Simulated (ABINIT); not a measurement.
Two runs on SiC (F-43m).

The structure is cubic, space group F-43m (No. 216). The conventional cell has a = 4.358 Å, b = 4.358 Å, c = 4.358 Å, α = 90.00°, β = 90.00°, γ = 90.00°. Nearest to Si lie 4 C at 1.89 Å. C has 4 Si at 1.89 Å nearest. Farther neighbours are not listed.

```
Si C
1.0
     0.00000    2.17900    2.17900
     2.17900    0.00000    2.17900
     2.17900    2.17900    0.00000
Si C
1 1
Direct
  0.00000 0.00000 0.00000
  0.25000 0.25000 0.25000
```

The cell and positions come from the Crystallography Open Database and are kept as given unless a step says otherwise.

The first (ABINIT, G0W0 on PBE, norm-conserving files, 6×6×6 mesh, 157 bands, screening to 261.2 eV, Godby-Needs plasmon pole) moved the gap on the mesh from 1.36 eV to 2.12 eV.

What gap does the second give (ABINIT, evGW0 on PBE, norm-conserving files, 6×6×6 mesh, 157 bands, screening to 261.2 eV, Godby-Needs plasmon pole, carried to self-consistency)?

2.25 eV, that is +0.13 eV from the first. Updating the levels in G widens the gap a little.

Wall times in the study that this comes from, which may hold more runs than are used here (ABINIT, PBE, SiC, 2 atoms, cutoff 37 Ha), all on 4 MPI ranks of Arm Neoverse V1, shared host:

| run | k-mesh | bands | screening cutoff | frequencies | runs | wall time |
| --- | --- | --- | --- | --- | --- | --- |
| SCF | 8×8×8 | – | – | – | 1 | 4.2 s |
| states at fixed density | 6×6×6 | 165 | – | – | 1 | 15 s |
| screening | 6×6×6 | 157 | 9.6 Ha | plasmon pole | 1 | 70 s |
| G0W0 self-energy | 6×6×6 | 157 | 9.6 Ha | plasmon pole | 1 | 18 s |
| evGW0 self-energy, one cycle | 6×6×6 | 157 | 9.6 Ha | plasmon pole | 3 | 11 min each |

Each time is that of one step. Some steps read the files of earlier runs, which need not all be listed here.

[Paths, hosts, dates, memory and timing lines, banners, echoed tables and standing remarks are left out of the program output.]

[Logs are printed without paths, hosts, clocks, repeated set-up lines and the standing remarks that a program may print on its own settings, such as how far it seeks lower states.]

[Runs of the session that timed out or met a known fault of the program may be left out.]

[Hosts, paths, dates, database ids (printed as entryN), source tags and the programs' standing remarks are cut or masked in the printed files.]

[G0W0 gaps are taken among the corrected bands and points alone; a level outside them can change the order at an edge.]

[Where the unnamed code stands beside ABINIT at settings called matched, ABINIT's density can come from a denser mesh and the files from another edition; pairs whose starting gaps differed by over 0.03 eV were left out, so agreement reads better than it is.]
